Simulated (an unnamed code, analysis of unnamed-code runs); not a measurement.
# O_i (8-fold void) in Na2WO4 (Fd-3m), charge 0

How does the lattice of Na2WO4 (Fd-3m) respond to O_i (8-fold void) at charge 0, and which states lie at the filling edge? The model is a cell of 56 host atoms with 1 O put in.

Calculated with the unnamed code; plane-wave PAW DFT, PBEsol; relaxation and single points of a defect supercell.

### Step 1. Set-up

The cell holds 57 atoms: 16 Na, 8 W and 33 O. Its edges and angles: a = 9.109 Å, b = 9.109 Å, c = 9.109 Å, α = 90.0°, β = 90.0°, γ = 90.0°. It derives from Na2WO4 (space group Fd-3m). Nearest the centre at fractional (0.250, 0.250, 0.250): O57 at 0.00 Å, Na1 at 1.97 Å, Na13 at 1.97 Å, Na5 at 1.97 Å, Na9 at 1.97 Å, O41 at 2.16 Å, O45 at 2.16 Å, O49 at 2.16 Å.

Screening for the image-charge correction: ε∞ = 2.86, ε0 = 6.10, from a response run on this crystal (DFPT, PBEsol) at that run's own cell.

The cell's shortest repeat is 9.1 Å.

### Step 2. Relaxing the atoms, PBEsol

Random displacements of about 0.05 Å break the site symmetry at the start, so that the relaxation can reach a distorted minimum if there is one. Forces are taken at the zone centre alone.

q0.relax_smeared/input.yaml reads:

```yaml
crystal:
  lattice:
    - [9.10882359, 0.0, 0.0]
    - [0.0, 9.10882359, 0.0]
    - [0.0, 0.0, 9.10882359]
  atoms:
    - { symbol: Na, position: [0.125, 0.375, 0.375] }
    - { symbol: Na, position: [0.125, 0.875, 0.875] }
    - { symbol: Na, position: [0.625, 0.375, 0.875] }
    - { symbol: Na, position: [0.625, 0.875, 0.375] }
    - { symbol: Na, position: [0.375, 0.125, 0.375] }
    - { symbol: Na, position: [0.375, 0.625, 0.875] }
    - { symbol: Na, position: [0.875, 0.125, 0.875] }
    - { symbol: Na, position: [0.875, 0.625, 0.375] }
    - { symbol: Na, position: [0.375, 0.375, 0.125] }
    - { symbol: Na, position: [0.375, 0.875, 0.625] }
    - { symbol: Na, position: [0.875, 0.375, 0.625] }
    - { symbol: Na, position: [0.875, 0.875, 0.125] }
    - { symbol: Na, position: [0.125, 0.125, 0.125] }
    - { symbol: Na, position: [0.125, 0.625, 0.625] }
    - { symbol: Na, position: [0.625, 0.125, 0.625] }
    - { symbol: Na, position: [0.625, 0.625, 0.125] }
    - { symbol: W, position: [0.25, 0.25, 0.75] }
    - { symbol: W, position: [0.25, 0.75, 0.25] }
    - { symbol: W, position: [0.75, 0.25, 0.25] }
    - { symbol: W, position: [0.75, 0.75, 0.75] }
    - { symbol: W, position: [0.0, 0.0, 0.5] }
    - { symbol: W, position: [0.0, 0.5, 0.0] }
    - { symbol: W, position: [0.5, 0.0, 0.0] }
    - { symbol: W, position: [0.5, 0.5, 0.5] }
    - { symbol: O, position: [0.36327612, 0.13672388, 0.63672388] }
    - { symbol: O, position: [0.36327612, 0.63672388, 0.13672388] }
    - { symbol: O, position: [0.86327612, 0.13672388, 0.13672388] }
    - { symbol: O, position: [0.86327612, 0.63672388, 0.63672388] }
    - { symbol: O, position: [0.13672388, 0.36327612, 0.63672388] }
    - { symbol: O, position: [0.13672388, 0.86327612, 0.13672388] }
    - { symbol: O, position: [0.63672388, 0.36327612, 0.13672388] }
    - { symbol: O, position: [0.63672388, 0.86327612, 0.63672388] }
    - { symbol: O, position: [0.13672388, 0.13672388, 0.86327612] }
    - { symbol: O, position: [0.13672388, 0.63672388, 0.36327612] }
    - { symbol: O, position: [0.63672388, 0.13672388, 0.36327612] }
    - { symbol: O, position: [0.63672388, 0.63672388, 0.86327612] }
    - { symbol: O, position: [0.36327612, 0.36327612, 0.86327612] }
    - { symbol: O, position: [0.36327612, 0.86327612, 0.36327612] }
    - { symbol: O, position: [0.86327612, 0.36327612, 0.36327612] }
    - { symbol: O, position: [0.86327612, 0.86327612, 0.86327612] }
    - { symbol: O, position: [0.38672388, 0.11327612, 0.11327612] }
    - { symbol: O, position: [0.38672388, 0.61327612, 0.61327612] }
    - { symbol: O, position: [0.88672388, 0.11327612, 0.61327612] }
    - { symbol: O, position: [0.88672388, 0.61327612, 0.11327612] }
    - { symbol: O, position: [0.11327612, 0.38672388, 0.11327612] }
    - { symbol: O, position: [0.11327612, 0.88672388, 0.61327612] }
    - { symbol: O, position: [0.61327612, 0.38672388, 0.61327612] }
    - { symbol: O, position: [0.61327612, 0.88672388, 0.11327612] }
    - { symbol: O, position: [0.11327612, 0.11327612, 0.38672388] }
    - { symbol: O, position: [0.11327612, 0.61327612, 0.88672388] }
    - { symbol: O, position: [0.61327612, 0.11327612, 0.88672388] }
    - { symbol: O, position: [0.61327612, 0.61327612, 0.38672388] }
    - { symbol: O, position: [0.38672388, 0.38672388, 0.38672388] }
    - { symbol: O, position: [0.38672388, 0.88672388, 0.88672388] }
    - { symbol: O, position: [0.88672388, 0.38672388, 0.88672388] }
    - { symbol: O, position: [0.88672388, 0.88672388, 0.38672388] }
  supercell: [1, 1, 1]
  defects: [{ interstitial: { symbol: O, position: [0.25, 0.25, 0.25] } }]
basis:
  ecutwfc: 420
  xc_grid: 2
hamiltonian:
  xc: pbesol
  pseudopotentials: { kind: paw, paw: { folder: soft_1 }, xc_functional: pbe }
kpoints:
  mp_grid: { grid: [1, 1, 1] }
scf:
  occupations: { method: fermi_dirac, width: 0.01 }
  max_iter: 60
output:
  forces: true
  charged_corrections: { epsilon: 2.86, static_epsilon: 6.1 }
relax:
  f_tol: 0.01
  max_steps: 80
  random_displacement: { amplitude: 0.05, seed: 9807 }
checkpoint:
  write: "../q0.relax_smeared.run"
  compress: false
  write_wavefunctions: true
  write_every: 100000
```

Command:

```sh
$ dft run input.yaml --threads 4 --pin off --max-ram 11304MiB --backend cpu --events-out ev --progress --plain --runs-dir out
```

Numbers of over 12 decimals in the logs are rounded to 6 here.

Log:

```text
[... repeated set-up lines and file paths are left out, and long positions are rounded to six places ...]
Engine: dft, aarch64-unknown-linux-gnu
Pseudopotentials: kind: paw
Pseudopotential: Na, paw, valence charge 9, recommended cutoff 420 eV (normal), soft_1/Na.paw
Pseudopotential: W, paw, valence charge 14, recommended cutoff 420 eV (normal), soft_1/W.paw
Pseudopotential: O, paw, valence charge 6, recommended cutoff 420 eV (normal), soft_1/O.paw
Functional definition: PBEsol
  exchange = pbesol_x
  correlation = pbesol_c
Crystal: 57 atoms, lattice volume = 755.765 Å³
Basis set: ecut = 420 eV, 14771 PW (Γ), exchange–correlation on 128×128×128 points (8 copies of the dense FFT grid, shifted against one another)
Bands: 284, of which v1, the nominal top of the filled ones, is band 227 counted from 1 (226 counted from 0)
Symmetry: 1 space group operations
k-points: 1
Non-local potential: Na, projectors of the file, l = 0: 3, l = 1: 2, l = 2: 1
Non-local potential: W, projectors of the file, l = 0: 3, l = 1: 2, l = 2: 2, l = 3: 1
Non-local potential: O, projectors of the file, l = 0: 2, l = 1: 2, l = 2: 1
PAW form: soft (Blöchl's): semilocal exchange-correlation on the pseudo side does not see the compensation charge
PAW frozen core: Na, regenerated for the run's functional, and the local potential with it (the file was generated under x = pbe(κ = 0.804, μ = 0.219515), c = pbe(β = 0.066725))
PAW frozen core: W, regenerated for the run's functional, and the local potential with it (the file was generated under x = pbe(κ = 0.804, μ = 0.219515), c = pbe(β = 0.066725))
PAW frozen core: O, regenerated for the run's functional, and the local potential with it (the file was generated under x = pbe(κ = 0.804, μ = 0.219515), c = pbe(β = 0.066725))
PAW one-centre angular grid: Na, 110 points (default); XC on 64 Gauss nodes
PAW one-centre angular grid: W, 590 points (default); XC on 64 Gauss nodes
PAW one-centre angular grid: O, 110 points (default); XC on 64 Gauss nodes
Initial density: superposition of atomic densities (chi_scale 0.1, normalization cell, long waves kept (reshape's long-wave potential 0.30 eV rms))
Initial wavefunctions: pseudopotential atomic-orbital guess
Functional: x = pbesol(κ = 0.804, μ = 0.123457), c = pbesol(β = 0.046)
SCF iter   1: F=—  HF=-124252.296360 eV  |F-HF|=—  |Δ(HF+E_count)|=         —  Δρ=1.07e-1  dr2=1.39e2  ethr=3.10e-3  ⟨swp⟩=6.0  Hψ=906  notcnv=0  defer=23
preconditioner: auto → Resta (q_TF=auto, 2.506 Å⁻¹)  ε∞=3.9  [insulator: Δε(μ)=0.048 eV  Ē_g=12.932 eV  σ=0.010 eV  W_gap=0.84  n_scr=202 (ndim 8)  ℏωp=21.9 eV  f_vac=0.000  D(μ)=30.26/eV (n_scr^D=250)  ε∞_Penn≈3.9]
SCF iter   2: F=—  HF=-124221.768278 eV  |F-HF|=—  |Δ(HF+E_count)|=    3.05e1  Δρ=5.26e-2  dr2=3.66e1  ethr=3.10e-3  ⟨swp⟩=3.0  Hψ=559  notcnv=0  defer=50
SCF iter   3: F=—  HF=-124213.728471 eV  |F-HF|=—  |Δ(HF+E_count)|=    8.04e0  Δρ=4.67e-2  dr2=6.40e0  ethr=3.10e-3  ⟨swp⟩=10.0  Hψ=769  notcnv=0  defer=50
SCF iter   4: F=—  HF=-124212.513320 eV  |F-HF|=—  |Δ(HF+E_count)|=    1.22e0  Δρ=3.65e-2  dr2=3.62e0  ethr=1.41e-3  ⟨swp⟩=2.0  Hψ=433  notcnv=0  defer=50
SCF iter   5: F=—  HF=-124212.390499 eV  |F-HF|=—  |Δ(HF+E_count)|=   1.23e-1  Δρ=2.93e-2  dr2=2.61e0  ethr=7.97e-4  ⟨swp⟩=7.0  Hψ=684  notcnv=0  defer=50
SCF iter   6: F=—  HF=-124212.588536 eV  |F-HF|=—  |Δ(HF+E_count)|=   1.98e-1  Δρ=3.56e-2  dr2=2.92e0  ethr=5.76e-4  ⟨swp⟩=7.0  Hψ=443  notcnv=0  defer=50
SCF iter   7: F=—  HF=-124212.084589 eV  |F-HF|=—  |Δ(HF+E_count)|=   5.04e-1  Δρ=2.18e-2  dr2=1.32e0  ethr=5.76e-4  ⟨swp⟩=2.0  Hψ=433  notcnv=0  defer=50
SCF iter   8: F=—  HF=-124212.084834 eV  |F-HF|=—  |Δ(HF+E_count)|=   2.45e-4  Δρ=2.52e-2  dr2=1.62e0  ethr=2.91e-4  ⟨swp⟩=1.0  Hψ=234  notcnv=0  defer=50
SCF iter   9: F=—  HF=-124211.972574 eV  |F-HF|=—  |Δ(HF+E_count)|=   1.12e-1  Δρ=1.59e-2  dr2=7.27e-1  ethr=2.91e-4  ⟨swp⟩=3.0  Hψ=236  notcnv=0  defer=50
SCF iter  10: F=—  HF=-124211.989420 eV  |F-HF|=—  |Δ(HF+E_count)|=   1.68e-2  Δρ=2.27e-2  dr2=1.23e0  ethr=1.60e-4  ⟨swp⟩=7.0  Hψ=253  notcnv=0  defer=50
SCF iter  11: F=—  HF=-124211.965423 eV  |F-HF|=—  |Δ(HF+E_count)|=   2.40e-2  Δρ=1.54e-2  dr2=5.40e-1  ethr=1.60e-4  ⟨swp⟩=1.0  Hψ=327  notcnv=0  defer=50
SCF iter  12: F=—  HF=-124211.956246 eV  |F-HF|=—  |Δ(HF+E_count)|=   9.18e-3  Δρ=1.25e-2  dr2=3.57e-1  ethr=1.19e-4  ⟨swp⟩=1.0  Hψ=234  notcnv=0  defer=50
SCF iter  13: F=—  HF=-124211.955592 eV  |F-HF|=—  |Δ(HF+E_count)|=   6.54e-4  Δρ=1.15e-2  dr2=3.53e-1  ethr=7.85e-5  ⟨swp⟩=4.0  Hψ=237  notcnv=0  defer=51
SCF iter  14: F=—  HF=-124211.945809 eV  |F-HF|=—  |Δ(HF+E_count)|=   9.78e-3  Δρ=6.22e-3  dr2=9.68e-2  ethr=7.77e-5  ⟨swp⟩=1.0  Hψ=234  notcnv=0  defer=50
SCF iter  15: F=—  HF=-124211.952195 eV  |F-HF|=—  |Δ(HF+E_count)|=   6.39e-3  Δρ=1.18e-2  dr2=3.60e-1  ethr=2.13e-5  ⟨swp⟩=5.0  Hψ=238  notcnv=0  defer=51  recentre
SCF iter  16: F=—  HF=-124211.946768 eV  |F-HF|=—  |Δ(HF+E_count)|=   5.43e-3  Δρ=7.70e-3  dr2=1.56e-1  ethr=2.13e-5  ⟨swp⟩=1.0  Hψ=234  notcnv=0  defer=50
SCF iter  17: F=—  HF=-124211.944565 eV  |F-HF|=—  |Δ(HF+E_count)|=   2.20e-3  Δρ=4.39e-3  dr2=5.10e-2  ethr=2.13e-5  ⟨swp⟩=1.0  Hψ=234  notcnv=0  defer=50
SCF iter  18: F=—  HF=-124211.943960 eV  |F-HF|=—  |Δ(HF+E_count)|=   6.06e-4  Δρ=2.87e-3  dr2=2.07e-2  ethr=1.12e-5  ⟨swp⟩=1.0  Hψ=234  notcnv=0  defer=50
SCF iter  19: F=—  HF=-124211.943649 eV  |F-HF|=—  |Δ(HF+E_count)|=   3.10e-4  Δρ=1.65e-3  dr2=7.32e-3  ethr=4.55e-6  ⟨swp⟩=2.0  Hψ=332  notcnv=0  defer=50
SCF iter  20: F=—  HF=-124211.943571 eV  |F-HF|=—  |Δ(HF+E_count)|=   7.88e-5  Δρ=1.20e-3  dr2=3.56e-3  ethr=1.61e-6  ⟨swp⟩=1.0  Hψ=234  notcnv=0  defer=50
SCF iter  21: F=—  HF=-124211.943481 eV  |F-HF|=—  |Δ(HF+E_count)|=   8.96e-5  Δρ=2.67e-4  dr2=3.69e-4  ethr=7.85e-7  ⟨swp⟩=1.0  Hψ=234  notcnv=0  defer=50
SCF iter  22: F=—  HF=-124211.950779 eV  |F-HF|=—  |Δ(HF+E_count)|=   7.30e-3  Δρ=2.22e-4  dr2=2.02e-4  ethr=8.13e-8  ⟨swp⟩=2.0  Hψ=451  notcnv=0  defer=50
SCF iter  23: F=—  HF=-124211.950771 eV  |F-HF|=—  |Δ(HF+E_count)|=   7.64e-6  Δρ=1.19e-4  dr2=6.99e-5  ethr=4.44e-8  ⟨swp⟩=1.0  Hψ=234  notcnv=0  defer=50
SCF iter  24: F=—  HF=-124211.950769 eV  |F-HF|=—  |Δ(HF+E_count)|=   2.03e-6  Δρ=1.31e-4  dr2=5.50e-5  ethr=1.54e-8  ⟨swp⟩=2.0  Hψ=237  notcnv=0  defer=50
SCF iter  25: F=—  HF=-124211.950769 eV  |F-HF|=—  |Δ(HF+E_count)|=   1.30e-7  Δρ=5.72e-5  dr2=1.52e-5  ethr=1.21e-8  ⟨swp⟩=4.0  Hψ=237  notcnv=0  defer=50
SCF iter  26: F=—  HF=-124211.950768 eV  |F-HF|=—  |Δ(HF+E_count)|=   8.20e-7  Δρ=5.31e-5  dr2=1.26e-5  ethr=3.34e-9  ⟨swp⟩=2.0  Hψ=287  notcnv=0  defer=50
[...]
[... the SCF cycles and remarks between the steps are left out from here to the last step ...]
relax step   2: F+E_penalty+E_count = -124214.03626189 eV  Δ(F+E_penalty+E_count) = -2.085e0 eV  max|allowed force component| = 9.664e-1 eV/Å  Δτ_max = 0.1635 Å  (21 SCF iters, dr2 threshold 1.00e-4 eV, accepted)
relax step   3: F+E_penalty+E_count = -124214.70240141 eV  Δ(F+E_penalty+E_count) = -6.661e-1 eV  max|allowed force component| = 1.424e0 eV/Å  Δτ_max = 0.2000 Å  (21 SCF iters, dr2 threshold 5.84e-5 eV, accepted)
relax step   4: F+E_penalty+E_count = -124215.23291134 eV  Δ(F+E_penalty+E_count) = -5.305e-1 eV  max|allowed force component| = 2.199e0 eV/Å  Δτ_max = 0.1948 Å  (8 SCF iters, dr2 threshold 1.00e-4 eV, accepted)
relax step   5: F+E_penalty+E_count = -124215.74094658 eV  Δ(F+E_penalty+E_count) = -5.080e-1 eV  max|allowed force component| = 1.583e0 eV/Å  Δτ_max = 0.1946 Å  (8 SCF iters, dr2 threshold 1.00e-4 eV, accepted)
relax step   6: F+E_penalty+E_count = -124216.35947595 eV  Δ(F+E_penalty+E_count) = -6.185e-1 eV  max|allowed force component| = 1.809e0 eV/Å  Δτ_max = 0.1948 Å  (7 SCF iters, dr2 threshold 1.00e-4 eV, accepted)
relax step   7: F+E_penalty+E_count = -124216.74072823 eV  Δ(F+E_penalty+E_count) = -3.813e-1 eV  max|allowed force component| = 1.298e0 eV/Å  Δτ_max = 0.1951 Å  (7 SCF iters, dr2 threshold 1.00e-4 eV, accepted)
relax step   8: F+E_penalty+E_count = -124217.00076176 eV  Δ(F+E_penalty+E_count) = -2.600e-1 eV  max|allowed force component| = 4.934e-1 eV/Å  Δτ_max = 0.1147 Å  (7 SCF iters, dr2 threshold 1.00e-4 eV, accepted)
relax step   9: F+E_penalty+E_count = -124217.27354415 eV  Δ(F+E_penalty+E_count) = -2.728e-1 eV  max|allowed force component| = 3.386e-1 eV/Å  Δτ_max = 0.2000 Å  (8 SCF iters, dr2 threshold 3.52e-5 eV, accepted)
relax step  10: F+E_penalty+E_count = -124217.41564439 eV  Δ(F+E_penalty+E_count) = -1.421e-1 eV  max|allowed force component| = 3.057e-1 eV/Å  Δτ_max = 0.2000 Å  (8 SCF iters, dr2 threshold 1.66e-5 eV, accepted)
relax step  11: F+E_penalty+E_count = -124217.40671289 eV  Δ(F+E_penalty+E_count) = +8.932e-3 eV  max|allowed force component| = 8.032e-1 eV/Å  Δτ_max = 0.1608 Å  (7 SCF iters, dr2 threshold 4.40e-5 eV, rejected (line search))
relax step  12: F+E_penalty+E_count = -124217.44317703 eV  Δ(F+E_penalty+E_count) = -2.753e-2 eV  max|allowed force component| = 1.963e-1 eV/Å  Δτ_max = 0.0771 Å  (10 SCF iters, accepted)
relax step  13: F+E_penalty+E_count = -124217.44743481 eV  Δ(F+E_penalty+E_count) = -4.258e-3 eV  max|allowed force component| = 7.308e-2 eV/Å  Δτ_max = 0.0507 Å  (6 SCF iters, dr2 threshold 1.59e-5 eV, accepted)
relax step  14: F+E_penalty+E_count = -124217.44871073 eV  Δ(F+E_penalty+E_count) = -1.276e-3 eV  max|allowed force component| = 5.131e-2 eV/Å  Δτ_max = 0.0462 Å  (8 SCF iters, dr2 threshold 7.40e-7 eV, accepted)
relax step  15: F+E_penalty+E_count = -124217.44957659 eV  Δ(F+E_penalty+E_count) = -8.659e-4 eV  max|allowed force component| = 1.654e-2 eV/Å  Δτ_max = 0.0174 Å  (8 SCF iters, dr2 threshold 3.65e-7 eV, accepted)
SCF iter   1: F=—  HF=-124217.445194 eV  |F-HF|=—  |Δ(HF+E_count)|=         —  Δρ=1.16e-3  dr2=3.77e-3  ethr=9.92e-6  ⟨swp⟩=5.0  Hψ=637  notcnv=0  defer=49
SCF iter   2: F=—  HF=-124217.444452 eV  |F-HF|=—  |Δ(HF+E_count)|=   7.42e-4  Δρ=5.69e-4  dr2=7.64e-4  ethr=8.31e-7  ⟨swp⟩=2.0  Hψ=509  notcnv=0  defer=49
SCF iter   3: F=—  HF=-124217.444366 eV  |F-HF|=—  |Δ(HF+E_count)|=   8.63e-5  Δρ=2.64e-4  dr2=2.02e-4  ethr=1.68e-7  ⟨swp⟩=3.0  Hψ=415  notcnv=0  defer=49
SCF iter   4: F=—  HF=-124217.444386 eV  |F-HF|=—  |Δ(HF+E_count)|=   2.03e-5  Δρ=6.63e-5  dr2=3.09e-5  ethr=4.45e-8  ⟨swp⟩=2.0  Hψ=414  notcnv=0  defer=49
SCF iter   5: F=—  HF=-124217.449767 eV  |F-HF|=—  |Δ(HF+E_count)|=   5.38e-3  Δρ=2.97e-5  dr2=4.68e-6  ethr=6.80e-9  ⟨swp⟩=2.0  Hψ=454  notcnv=0  defer=49
SCF iter   6: F=—  HF=-124217.449769 eV  |F-HF|=—  |Δ(HF+E_count)|=   1.55e-6  Δρ=1.17e-5  dr2=8.85e-7  ethr=1.03e-9  ⟨swp⟩=2.0  Hψ=449  notcnv=0  defer=49
SCF iter   7: F=—  HF=-124217.449769 eV  |F-HF|=—  |Δ(HF+E_count)|=   2.07e-7  Δρ=7.12e-6  dr2=3.85e-7  ethr=1.95e-10  ⟨swp⟩=2.0  Hψ=414  notcnv=0  defer=49
SCF iter   8: F=-124217.449769 eV  HF=-124217.449769 eV  |F-HF|=5.17e-9  |Δ(HF+E_count)|=   3.11e-8  Δρ=1.85e-6  dr2=2.58e-8  ethr=2.20e-11  ⟨swp⟩=2.0  Hψ=868  notcnv=0
SCF 16 converged in 8 iterations: F = -124217.449769 eV  dr2 = 2.58e-8
relax step  16: F+E_penalty+E_count = -124217.44976872 eV  Δ(F+E_penalty+E_count) = -1.921e-4 eV  max|allowed force component| = 4.919e-3 eV/Å  Δτ_max = 0.0120 Å  (8 SCF iters, accepted)
NSCF: frozen V_eff on 1 k-points
the band table was solved once a step of the walk had ended and its energy, with any forces and stress, was formed, with the checks that follow a solve (1035 applications of the Hamiltonian). They found nothing against the state; [...]
SCF converged after 8 iterations
Free energy (F): -124217.449769 eV
Harris-Foulkes:  -124217.449769 eV  (|F-HF|=5.17e-9)
Internal energy: -124217.449769 eV  (E = F + TS)
E sigma→0 (E₀):  -124217.449769 eV
Fermi energy:    7.154367 eV
--- Per-component energies (eV) ---
  E_band       = -5823.686832
  E_kinetic    = 10699.639271
  E_local      = -42324.388834  (includes V_loc(G=0)·N_el)
  E_nonlocal   = 6028.228572
  E_hartree    = 14820.042440
  E_xc         = -5025.955977
  E_vxc        = -5570.666526  (∫ρ·V_xc dr)
  E_paw        = -77318.988978  (= ΣΔE_a)
  E_vpaw       = -4296.617788  (= ΣTr[D̂ρ^β])
  E_aug_tail   = 0.027704  (compensation charges beyond the density's cutoff)
  E_ewald      = -31099.868430
  E_core_change = 3.814464  (= ΣΔE_core)
  E_smearing   = -0.000000  (= −TS)
  E_closure    = -0.000000  (closes the sum)
  Σ components = -124217.449769   (vs F -124217.449769, Δ=0.00e0)
--- Forces (eV/Å), atoms counted from 1 ---
  atom   1  Na     0.00264696     0.00167812    -0.00104799
  atom   2  Na     0.00022113     0.00008387     0.00047474
  [... 2 atoms left out ...]
  atom   5  Na     0.00079813    -0.00056339     0.00062977
  [... 3 atoms left out ...]
  atom   9  Na    -0.00060508     0.00092769     0.00200612
  [... 3 atoms left out ...]
  atom  13  Na     0.00022673    -0.00027536    -0.00075059
  [... 11 atoms left out ...]
  atom  25  O     -0.00080561     0.00120733     0.00021864
  [... 15 atoms left out ...]
  atom  41  O      0.00088857    -0.00000113    -0.00081658
  [... 3 atoms left out ...]
  atom  45  O      0.00040730    -0.00051395     0.00068813
  [... 3 atoms left out ...]
  atom  49  O     -0.00094186    -0.00038566     0.00094886
  [... 3 atoms left out ...]
  atom  53  O      0.00250290    -0.00491794     0.00048079
  [... 3 atoms left out ...]
  atom  57  O     -0.00262121     0.00240676    -0.00183290
  max |Σ_I F_I| component: 2.62e-4 eV/Å
--- Band table (eV) ---
  k-point 0: bands = ["-68.8761", "-68.5086", "-68.5083", "-68.4561", [... 276 left out ...] "14.4443", "14.4696", "14.4881", "14.5196"]
--- Relaxed structure (16 steps of the walk, 15 accepted, 0 SCFs on fresh bases) ---
  F+E_penalty+E_count = -124217.44976872 eV   max|allowed force component| = 4.919e-3 eV/Å
  atoms:
    - { symbol: Na, position: [0.093156, 0.368174, 0.366422] }
    - { symbol: Na, position: [0.125274, 0.875089, 0.872516] }
    [... 2 atoms left out ...]
    - { symbol: Na, position: [0.362700, 0.113082, 0.362570] }
    [... 3 atoms left out ...]
    - { symbol: Na, position: [0.366536, 0.368198, 0.093033] }
    [... 3 atoms left out ...]
    - { symbol: Na, position: [0.122877, 0.124946, 0.122798] }
    [... 11 atoms left out ...]
    - { symbol: O, position: [0.360460, 0.130355, 0.628991] }
    [... 15 atoms left out ...]
    - { symbol: O, position: [0.381988, 0.105817, 0.101850] }
    [... 3 atoms left out ...]
    - { symbol: O, position: [0.106226, 0.383363, 0.106089] }
    [... 3 atoms left out ...]
    - { symbol: O, position: [0.101979, 0.105818, 0.381886] }
    [... 3 atoms left out ...]
    - { symbol: O, position: [0.429202, 0.361799, 0.429303] }
    [... 3 atoms left out ...]
    - { symbol: O, position: [0.322411, 0.357057, 0.322276] }
```

The job ended after 73 s (4 threads of Arm Neoverse V2, shared host; peak memory 0.94 GiB).

[end of part 1 of 2]

[Logs are printed without paths, hosts, clocks, repeated set-up lines and the standing remarks that a program may print on its own settings, such as how far it seeks lower states.]

[Hosts, paths, dates, database ids (printed as entryN), source tags and the programs' standing remarks are cut or masked in the printed files.]

[A defect's name tells the site on which it was built; relaxed atoms can leave that site.]

[For some hosts the program warned that the k-mesh of the response run may be too coarse for force constants and the static dielectric constant; such warnings are not shown here.]
